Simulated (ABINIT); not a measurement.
Planning a run of ABINIT 10.8.3 on HgS (Cinnabar). The input:

```
acell 3*1.0 Angstrom
rprim 
  4.145000000008 -0.000000000002 0.000000000000
  -2.072500000002 3.589675298694 0.000000000000
  0.000000000000 0.000000000000 9.496000000000
ntypat 2
znucl 80 16
natom 6
typat 1 1 1 2 2 2
xred 
  0.719800000000 0.000000000000 0.666666666667
  0.000000000000 0.719800000000 0.333333333333
  0.280200000000 0.280200000000 0.000000000000
  0.488900000000 0.000000000000 0.166666666667
  0.000000000000 0.488900000000 0.833333333333
  0.511100000000 0.511100000000 0.500000000000
pp_dirpath "pseudos"
pseudos "Hg.upf, S.upf"
ecut 29
ngkpt 3 3 2
nshiftk 1
shiftk 0 0 0
kptopt 1
chksymbreak 0
istwfk *1
occopt 1
irdwfk 1
optdriver 3
nband 303
ecuteps 4.8
inclvkb 2
awtr 1
symchi 1
indata_prefix "in"
outdata_prefix "out"
tmpdata_prefix "tmp"
```

```sh
OMP_NUM_THREADS=1 mpirun -n 16 abinit run.abi > log
```

Estimate wall time and host memory on 16 MPI ranks of Arm Neoverse N1, shared host.

It took 4.6 min; on shared hardware allow 2.3 min to 9.3 min. Peak host memory was 7.3 GiB.

[Paths, hosts, dates, memory and timing lines, banners, echoed tables and standing remarks are left out of the program output.]

[Logs are printed without paths, hosts, clocks, repeated set-up lines and the standing remarks that a program may print on its own settings, such as how far it seeks lower states.]

[Runs of the session that timed out or met a known fault of the program may be left out.]

[Hosts, paths, dates, database ids (printed as entryN), source tags and the programs' standing remarks are cut or masked in the printed files.]

[G0W0 gaps are taken among the corrected bands and points alone; a level outside them can change the order at an edge.]

[Where the unnamed code stands beside ABINIT at settings called matched, ABINIT's density can come from a denser mesh and the files from another edition; pairs whose starting gaps differed by over 0.03 eV were left out, so agreement reads better than it is.]
